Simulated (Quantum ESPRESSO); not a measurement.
# SiC (Moissanite 3C) under biaxial strain, [111] free

How do the gap, the valleys and the masses of SiC (Moissanite 3C) change in a film strained to its substrate, grown along [111]? The cell was relaxed beforehand at this level; its volume lies 1.5 % over that of the starting entry.

Program: Quantum ESPRESSO 7.5. Level of theory: DFT PBE, scalar-relativistic, plane waves, PseudoDojo norm-conserving pseudopotentials, table sr-pbe-0.4.1-standard. Results are calculated unless marked as measured.

This is a report of a sequence of runs, with most program output left out.

**1. Set-up**

Symmetry: F-43m, No. 216, cubic system. Conventional cell: a = 4.379 Å, b = 4.379 Å, c = 4.379 Å, α = 90.00°, β = 90.00°, γ = 90.00°. Si has 4 C at 1.90 Å nearest. Nearest to C lie 4 Si at 1.90 Å. Farther neighbours are not listed.

As a file:

```cif
data_structure
_symmetry_space_group_name_H-M 'F-43m'
_symmetry_Int_Tables_number 216
_cell_length_a 4.3794
_cell_length_b 4.3794
_cell_length_c 4.3794
_cell_angle_alpha 90.000
_cell_angle_beta 90.000
_cell_angle_gamma 90.000
_cell_volume 83.99
loop_
_atom_site_label
_atom_site_type_symbol
_atom_site_symmetry_multiplicity
_atom_site_Wyckoff_symbol
_atom_site_fract_x
_atom_site_fract_y
_atom_site_fract_z
_atom_site_occupancy
Si1 Si 4 a 0.00000 0.00000 0.00000 1
C1 C 4 c 0.25000 0.25000 0.25000 1
```

**2. Ground state**

The ground state of the cell from which the strained cells are made.

The input, scf.in:

```
&CONTROL
  calculation = 'scf'
  prefix      = 'x'
  outdir      = './tmp'
  pseudo_dir  = './pseudo'
  tprnfor     = .true.
  tstress     = .true.
/
&SYSTEM
  ibrav       = 0
  nat         = 2
  ntyp        = 2
  ecutwfc     = 82.0
  occupations = 'fixed'
  nbnd        = 6
/
&ELECTRONS
  conv_thr         = 1.0d-12
  mixing_beta      = 0.7
  electron_maxstep = 100
/
ATOMIC_SPECIES
 Si     28.0850  Si.upf
 C      12.0110  C.upf
CELL_PARAMETERS angstrom
     0.000000000    2.189705844    2.189705844
     2.189705844    0.000000000    2.189705844
     2.189705844    2.189705844    0.000000000
ATOMIC_POSITIONS crystal
 Si     0.000000000   0.000000000   0.000000000
 C      0.750000000   0.750000000   0.750000000
K_POINTS automatic
 8 8 8 0 0 0
```

Started as:

```bash
> OMP_NUM_THREADS=1 mpirun -n 4 pw.x -nk 4 -in scf.in > scf.out
```

Wall time 3 s (4 MPI ranks of AMD EPYC 9B14 (Zen 4), shared host); peak memory 0.08 GiB; 11 s of CPU time.

This step gave:

```
free energy                  : -279.4642 eV
energy per atom              : -139.7321 eV
volume per atom              : 10.50 Å³
pressure                     : 0.01400 GPa
gap on the ground-state mesh : 1.375 eV
```

At this level the gap is 1.37 eV on the k-mesh of the self-consistent run, which can miss the band edges.

**3. Cell, strain +0 %**

The unstrained member of the series.

scf.in, as its differences from that of step 2:

```diff
@@ -13,7 +13,8 @@
   ecutwfc     = 82.0
-  occupations = 'fixed'
-  nbnd        = 6
+  occupations = 'smearing'
+  smearing    = 'gaussian'
+  degauss     = 0.001
 /
 &ELECTRONS
-  conv_thr         = 1.0d-12
+  conv_thr         = 1.0d-10
   mixing_beta      = 0.7
```

Wall time 2.7 s (4 MPI ranks); peak memory 0.08 GiB; 10 s of CPU time.

The pressure is 0.01 GPa.

The run ends at a pressure of 0.01 GPa.

**4. Band edges, strain +0 %**

Central differences along 13 directions give the curvature at each extremum. Two step lengths are used, which the caption names.

The input, bands.in:

```
&CONTROL
  verbosity = 'high'
  calculation = 'bands'
  prefix      = 'x'
  outdir      = './tmp'
  pseudo_dir  = './pseudo'
/
&SYSTEM
  nbnd = 12
  ibrav       = 0
  nat         = 2
  ntyp        = 2
  ecutwfc     = 82.0
  occupations = 'smearing'
  smearing    = 'gaussian'
  degauss     = 0.001
/
&ELECTRONS
  diago_full_acc = .true.
  diago_thr_init = 1.0d-9
  conv_thr         = 1.0d-10
  mixing_beta      = 0.7
  electron_maxstep = 100
/
ATOMIC_SPECIES
 Si     28.0850  Si.upf
 C      12.0110  C.upf
CELL_PARAMETERS angstrom
     0.000000000    2.189705844    2.189705844
     2.189705844    0.000000000    2.189705844
     2.189705844    2.189705844    0.000000000
ATOMIC_POSITIONS crystal
 Si     0.000000000   0.000000000   0.000000000
 C      0.750000000   0.750000000   0.750000000
K_POINTS crystal
 106
   0.000000000 -0.500000000 -0.500000000 1
   0.000000000 -0.486059900 -0.486059900 1
   0.013940100 -0.500000000 -0.486059900 1
   0.013940100 -0.486059900 -0.500000000 1
   0.009857139 -0.490142861 -0.480285721 1
  -0.009857139 -0.490142861 -0.500000000 1
   0.009857139 -0.480285721 -0.490142861 1
  -0.009857139 -0.500000000 -0.490142861 1
      [... 98 more points cut here ...]
```

Started as:

```bash
> OMP_NUM_THREADS=1 mpirun -n 4 pw.x -nk 4 -in bands.in > bands.out
```

Wall time 5.7 s (4 MPI ranks); peak memory 0.08 GiB; 22 s of CPU time.

Principal masses from central differences at 0.008 and 0.03 1/Å; none where several bands meet, where no mass tensor could be fitted or where the gap at the point is too small for a parabola; 0.04 and 0.08 1/Å away from Γ, extrapolated to zero step, since the plane-wave count jumps with k. Band extrema:

```
      band  point  k1   k2   k3  valleys in the zone  degeneracy  E - E_VBM (eV)  direct gap there (eV)  m1 (m_e)  m2 (m_e)  m3 (m_e)  DOS mass of one valley (m_e)  conductivity mass (m_e)  non-parabolicity (1/eV)
conduction      X   0  0.5  0.5                    3           1           1.375                  4.537     0.228     0.228     0.677                         0.328                    0.293                        -
   valence      Γ   0    0    0                    1           3               0                  6.052         -         -         -                             -                        -                        -
```

The gap is 1.375 eV. Spin–orbit coupling, left out, would remix the top valence bands.

**5. Cell, strain -0.5 %**

The strain in the plane is imposed. The free axis is adjusted in a few runs until its stress vanishes, with the ions relaxed where symmetry leaves them free; the last run is shown.

The input, relax.in:

```
&CONTROL
  calculation   = 'relax'
  prefix        = 'x'
  outdir        = './tmp'
  pseudo_dir    = './pseudo'
  tprnfor       = .true.
  tstress       = .true.
  forc_conv_thr = 1.5d-04
  etot_conv_thr = 1.0d-06
  nstep         = 40
/
&SYSTEM
  ibrav       = 0
  nat         = 2
  ntyp        = 2
  ecutwfc     = 82.0
  occupations = 'smearing'
  smearing    = 'gaussian'
  degauss     = 0.001
/
&ELECTRONS
  conv_thr         = 1.0d-10
  mixing_beta      = 0.7
  electron_maxstep = 100
/
&IONS
/
ATOMIC_SPECIES
 Si     28.0850  Si.upf
 C      12.0110  C.upf
CELL_PARAMETERS angstrom
     0.008782265    2.187539580    2.187539580
     2.187539580    0.008782265    2.187539580
     2.187539580    2.187539580    0.008782265
ATOMIC_POSITIONS crystal
 Si     0.000000000   0.000000000   0.000000000
 C      0.750000000   0.750000000   0.750000000
K_POINTS automatic
 8 8 8 0 0 0
```

Started as:

```bash
> OMP_NUM_THREADS=1 mpirun -n 4 pw.x -nk 4 -in relax.in > relax.out
```

Elapsed: 6.5 s, on 4 MPI ranks; peak memory 0.17 GiB.

No atom moved by 0.005 Å in the relaxation.

With a free strain of +0.10 %, built into this cell, the stress on the free axis is gone.

**6. Band edges, strain -0.5 %**

The input, bands.in:

```
&CONTROL
  verbosity = 'high'
  calculation   = 'bands'
  prefix        = 'x'
  outdir        = './tmp'
  pseudo_dir    = './pseudo'
/
&SYSTEM
  nbnd = 12
  ibrav       = 0
  nat         = 2
  ntyp        = 2
  ecutwfc     = 82.0
  occupations = 'smearing'
  smearing    = 'gaussian'
  degauss     = 0.001
/
&ELECTRONS
  diago_full_acc = .true.
  diago_thr_init = 1.0d-9
  conv_thr         = 1.0d-10
  mixing_beta      = 0.7
  electron_maxstep = 100
/
ATOMIC_SPECIES
 Si     28.0850  Si.upf
 C      12.0110  C.upf
CELL_PARAMETERS angstrom
     0.008782265    2.187539580    2.187539580
     2.187539580    0.008782265    2.187539580
     2.187539580    2.187539580    0.008782265
ATOMIC_POSITIONS crystal
 Si    -0.000193675  -0.000193675  -0.000193675
 C      0.750193675   0.750193675   0.750193675
K_POINTS crystal
 159
   0.000000000  0.500000000  0.500000000 1
   0.000055910  0.513926309  0.513926309 1
   0.013926309  0.500055910  0.513926309 1
   0.013926309  0.513926309  0.500055910 1
   0.009886922  0.509886922  0.519694776 1
  -0.009807854  0.509807854  0.500000000 1
   0.009886922  0.519694776  0.509886922 1
  -0.009807854  0.500000000  0.509807854 1
      [... 151 more points cut here ...]
```

Started as:

```bash
> OMP_NUM_THREADS=1 mpirun -n 4 pw.x -nk 4 -in bands.in > bands.out
```

It took 7.5 s on 4 MPI ranks; peak memory 0.17 GiB.

Principal masses from central differences at 0.008 and 0.03 1/Å; none where several bands meet, where no mass tensor could be fitted or where the gap at the point is too small for a parabola; 0.04 and 0.08 1/Å away from Γ, extrapolated to zero step, since the plane-wave count jumps with k; further search points (duplicates, points on the flank of a listed extremum, points without a mass tensor) are left out. Band extrema:

```
      band  point  k1   k2   k3  valleys in the zone  degeneracy  E - E_VBM (eV)  direct gap there (eV)  m1 (m_e)  m2 (m_e)  m3 (m_e)  DOS mass of one valley (m_e)  conductivity mass (m_e)  non-parabolicity (1/eV)
conduction      X   0  0.5  0.5                    3           1           1.346                  4.511     0.222     0.233     0.674                         0.327                    0.292                        -
   valence      Γ   0    0    0                    1           2               0                  6.126         -         -         -                             -                        -                        -
```

The gap is 1.346 eV, -29 meV against the first member of the series.

**7. Cell, strain +0.5 %**

relax.in, as its differences from that of step 5:

```diff
@@ -31,5 +31,5 @@
 CELL_PARAMETERS angstrom
-     0.008782265    2.187539580    2.187539580
-     2.187539580    0.008782265    2.187539580
-     2.187539580    2.187539580    0.008782265
+    -0.008651108    2.192003265    2.192003265
+     2.192003265   -0.008651108    2.192003265
+     2.192003265    2.192003265   -0.008651108
 ATOMIC_POSITIONS crystal
```

Started as:

```bash
> OMP_NUM_THREADS=1 mpirun -n 4 pw.x -nk 4 -in relax.in > relax.out
```

Wall time 6.3 s (4 MPI ranks); peak memory 0.17 GiB; 25 s of CPU time.

Hardly anything moved in the relaxation; the energy changed by under 0.2 meV an atom.

With a free strain of -0.09 %, built into this cell, the stress on the free axis is gone.

**8. Band edges, strain +0.5 %**

The input, bands.in:

```
&CONTROL
  verbosity = 'high'
  calculation   = 'bands'
  prefix        = 'x'
  outdir        = './tmp'
  pseudo_dir    = './pseudo'
/
&SYSTEM
  nbnd = 12
  ibrav       = 0
  nat         = 2
  ntyp        = 2
  ecutwfc     = 82.0
  occupations = 'smearing'
  smearing    = 'gaussian'
  degauss     = 0.001
/
&ELECTRONS
  diago_full_acc = .true.
  diago_thr_init = 1.0d-9
  conv_thr         = 1.0d-10
  mixing_beta      = 0.7
  electron_maxstep = 100
/
ATOMIC_SPECIES
 Si     28.0850  Si.upf
 C      12.0110  C.upf
CELL_PARAMETERS angstrom
    -0.008651108    2.192003265    2.192003265
     2.192003265   -0.008651108    2.192003265
     2.192003265    2.192003265   -0.008651108
ATOMIC_POSITIONS crystal
 Si     0.000180386   0.000180386   0.000180386
 C      0.749819614   0.749819614   0.749819614
K_POINTS crystal
 106
   0.000000000  0.500000000  0.500000000 1
  -0.000055075  0.513954726  0.513954726 1
   0.013954726  0.499944925  0.513954726 1
   0.013954726  0.513954726  0.499944925 1
   0.009828538  0.509828538  0.519734963 1
  -0.009906425  0.509906425  0.500000000 1
   0.009828538  0.519734963  0.509828538 1
  -0.009906425  0.500000000  0.509906425 1
      [... 98 more points cut here ...]
```

Started as:

```bash
> OMP_NUM_THREADS=1 mpirun -n 4 pw.x -nk 4 -in bands.in > bands.out
```

Run time: 6.3 s. Hardware: 4 MPI ranks; peak memory 0.17 GiB; 24 s of CPU time.

Principal masses from central differences at 0.008 and 0.03 1/Å; none where several bands meet, where no mass tensor could be fitted or where the gap at the point is too small for a parabola; 0.04 and 0.08 1/Å away from Γ, extrapolated to zero step, since the plane-wave count jumps with k. Band extrema:

```
      band  point  k1   k2   k3  valleys in the zone  degeneracy  E - E_VBM (eV)  direct gap there (eV)  m1 (m_e)  m2 (m_e)  m3 (m_e)  DOS mass of one valley (m_e)  conductivity mass (m_e)  non-parabolicity (1/eV)
conduction      X   0  0.5  0.5                    3           1           1.346                  4.492     0.224     0.234      0.68                         0.329                    0.294                        -
   valence      Γ   0    0    0                    1           1               0                  5.902     0.205      1.72      1.72                         0.846                    0.497                        -
```

The gap is 1.346 eV, -29 meV against the first member of the series.

**9. Cell, strain -1 %**

relax.in, as its differences from that of step 7:

```diff
@@ -31,5 +31,5 @@
 CELL_PARAMETERS angstrom
-    -0.008651108    2.192003265    2.192003265
-     2.192003265   -0.008651108    2.192003265
-     2.192003265    2.192003265   -0.008651108
+     0.017497614    2.185306399    2.185306399
+     2.185306399    0.017497614    2.185306399
+     2.185306399    2.185306399    0.017497614
 ATOMIC_POSITIONS crystal
```

Started as:

```bash
> OMP_NUM_THREADS=1 mpirun -n 4 pw.x -nk 4 -in relax.in > relax.out
```

Run time: 7.5 s. Hardware: 4 MPI ranks; peak memory 0.17 GiB.

No atom moved by 0.005 Å in the relaxation.

With a free strain of +0.20 %, built into this cell, the stress on the free axis is gone.

**10. Band edges, strain -1 %**

The input, bands.in:

```
&CONTROL
  verbosity = 'high'
  calculation   = 'bands'
  prefix        = 'x'
  outdir        = './tmp'
  pseudo_dir    = './pseudo'
/
&SYSTEM
  nbnd = 12
  ibrav       = 0
  nat         = 2
  ntyp        = 2
  ecutwfc     = 82.0
  occupations = 'smearing'
  smearing    = 'gaussian'
  degauss     = 0.001
/
&ELECTRONS
  diago_full_acc = .true.
  diago_thr_init = 1.0d-9
  conv_thr         = 1.0d-10
  mixing_beta      = 0.7
  electron_maxstep = 100
/
ATOMIC_SPECIES
 Si     28.0850  Si.upf
 C      12.0110  C.upf
CELL_PARAMETERS angstrom
     0.017497614    2.185306399    2.185306399
     2.185306399    0.017497614    2.185306399
     2.185306399    2.185306399    0.017497614
ATOMIC_POSITIONS crystal
 Si    -0.000396067  -0.000396067  -0.000396067
 C      0.750396067   0.750396067   0.750396067
K_POINTS crystal
 159
   0.000000000  0.500000000  0.500000000 1
   0.000111393  0.513912093  0.513912093 1
   0.013912093  0.500111393  0.513912093 1
   0.013912093  0.513912093  0.500111393 1
   0.009916102  0.509916102  0.519674670 1
  -0.009758568  0.509758568  0.500000000 1
   0.009916102  0.519674670  0.509916102 1
  -0.009758568  0.500000000  0.509758568 1
      [... 151 more points cut here ...]
```

Started as:

```bash
> OMP_NUM_THREADS=1 mpirun -n 4 pw.x -nk 4 -in bands.in > bands.out
```

Elapsed: 7.3 s, on 4 MPI ranks; peak memory 0.17 GiB.

Principal masses from central differences at 0.008 and 0.03 1/Å; none where several bands meet, where no mass tensor could be fitted or where the gap at the point is too small for a parabola; 0.04 and 0.08 1/Å away from Γ, extrapolated to zero step, since the plane-wave count jumps with k; further search points (duplicates, points on the flank of a listed extremum, points without a mass tensor) are left out. Band extrema:

```
      band  point  k1   k2   k3  valleys in the zone  degeneracy  E - E_VBM (eV)  direct gap there (eV)  m1 (m_e)  m2 (m_e)  m3 (m_e)  DOS mass of one valley (m_e)  conductivity mass (m_e)  non-parabolicity (1/eV)
conduction      X   0  0.5  0.5                    3           1           1.314                  4.481     0.217     0.238     0.671                         0.326                    0.291                        -
   valence      Γ   0    0    0                    1           2               0                  6.172         -         -         -                             -                        -                        -
```

The gap is 1.314 eV, -61 meV against the first member of the series.

**11. Cell, strain +1 %**

relax.in, as its differences from that of step 9:

```diff
@@ -31,5 +31,5 @@
 CELL_PARAMETERS angstrom
-     0.017497614    2.185306399    2.185306399
-     2.185306399    0.017497614    2.185306399
-     2.185306399    2.185306399    0.017497614
+    -0.017307570    2.194295333    2.194295333
+     2.194295333   -0.017307570    2.194295333
+     2.194295333    2.194295333   -0.017307570
 ATOMIC_POSITIONS crystal
```

Started as:

```bash
> OMP_NUM_THREADS=1 mpirun -n 4 pw.x -nk 4 -in relax.in > relax.out
```

Wall time 7.6 s (4 MPI ranks); peak memory 0.17 GiB; 30 s of CPU time.

With a free strain of -0.19 %, built into this cell, the stress on the free axis is gone.

**12. Band edges, strain +1 %**

The input, bands.in:

```
&CONTROL
  verbosity = 'high'
  calculation   = 'bands'
  prefix        = 'x'
  outdir        = './tmp'
  pseudo_dir    = './pseudo'
/
&SYSTEM
  nbnd = 12
  ibrav       = 0
  nat         = 2
  ntyp        = 2
  ecutwfc     = 82.0
  occupations = 'smearing'
  smearing    = 'gaussian'
  degauss     = 0.001
/
&ELECTRONS
  diago_full_acc = .true.
  diago_thr_init = 1.0d-9
  conv_thr         = 1.0d-10
  mixing_beta      = 0.7
  electron_maxstep = 100
/
ATOMIC_SPECIES
 Si     28.0850  Si.upf
 C      12.0110  C.upf
CELL_PARAMETERS angstrom
    -0.017307570    2.194295333    2.194295333
     2.194295333   -0.017307570    2.194295333
     2.194295333    2.194295333   -0.017307570
ATOMIC_POSITIONS crystal
 Si     0.000351786   0.000351786   0.000351786
 C      0.749648214   0.749648214   0.749648214
K_POINTS crystal
 106
   0.000000000  0.500000000  0.500000000 1
  -0.000110183  0.513969318  0.513969318 1
   0.013969318  0.499889817  0.513969318 1
   0.013969318  0.513969318  0.499889817 1
   0.009799888  0.509799888  0.519755599 1
  -0.009955711  0.509955711  0.500000000 1
   0.009799888  0.519755599  0.509799888 1
  -0.009955711  0.500000000  0.509955711 1
      [... 98 more points cut here ...]
```

Started as:

```bash
> OMP_NUM_THREADS=1 mpirun -n 4 pw.x -nk 4 -in bands.in > bands.out
```

It took 6.1 s on 4 MPI ranks; peak memory 0.17 GiB.

Principal masses from central differences at 0.008 and 0.03 1/Å; none where several bands meet, where no mass tensor could be fitted or where the gap at the point is too small for a parabola; 0.04 and 0.08 1/Å away from Γ, extrapolated to zero step, since the plane-wave count jumps with k. Band extrema:

```
      band  point  k1   k2   k3  valleys in the zone  degeneracy  E - E_VBM (eV)  direct gap there (eV)  m1 (m_e)  m2 (m_e)  m3 (m_e)  DOS mass of one valley (m_e)  conductivity mass (m_e)  non-parabolicity (1/eV)
conduction      X   0  0.5  0.5                    3           1           1.317                  4.446     0.219     0.241     0.683                          0.33                    0.295                        -
   valence      Γ   0    0    0                    1           1               0                  5.741     0.207      1.56      1.56                         0.797                    0.491                        -
```

The gap is 1.317 eV, -58 meV against the first member of the series.

**13. Cell, strain -1.5 %**

relax.in, as its differences from that of step 11:

```diff
@@ -31,5 +31,5 @@
 CELL_PARAMETERS angstrom
-    -0.017307570    2.194295333    2.194295333
-     2.194295333   -0.017307570    2.194295333
-     2.194295333    2.194295333   -0.017307570
+     0.026285232    2.183145489    2.183145489
+     2.183145489    0.026285232    2.183145489
+     2.183145489    2.183145489    0.026285232
 ATOMIC_POSITIONS crystal
```

Started as:

```bash
> OMP_NUM_THREADS=1 mpirun -n 4 pw.x -nk 4 -in relax.in > relax.out
```

Elapsed: 7.4 s, on 4 MPI ranks; peak memory 0.17 GiB; 29 s of CPU time.

With a free strain of +0.30 %, built into this cell, the stress on the free axis is gone.

[end of part 1 of 2]

[Launcher and loader lines and one remark on files are left out of these logs.]

[Logs are printed without paths, hosts, clocks, repeated set-up lines and the standing remarks that a program may print on its own settings, such as how far it seeks lower states.]

[Hosts, paths, dates, database ids (printed as entryN), source tags and the programs' standing remarks are cut or masked in the printed files.]
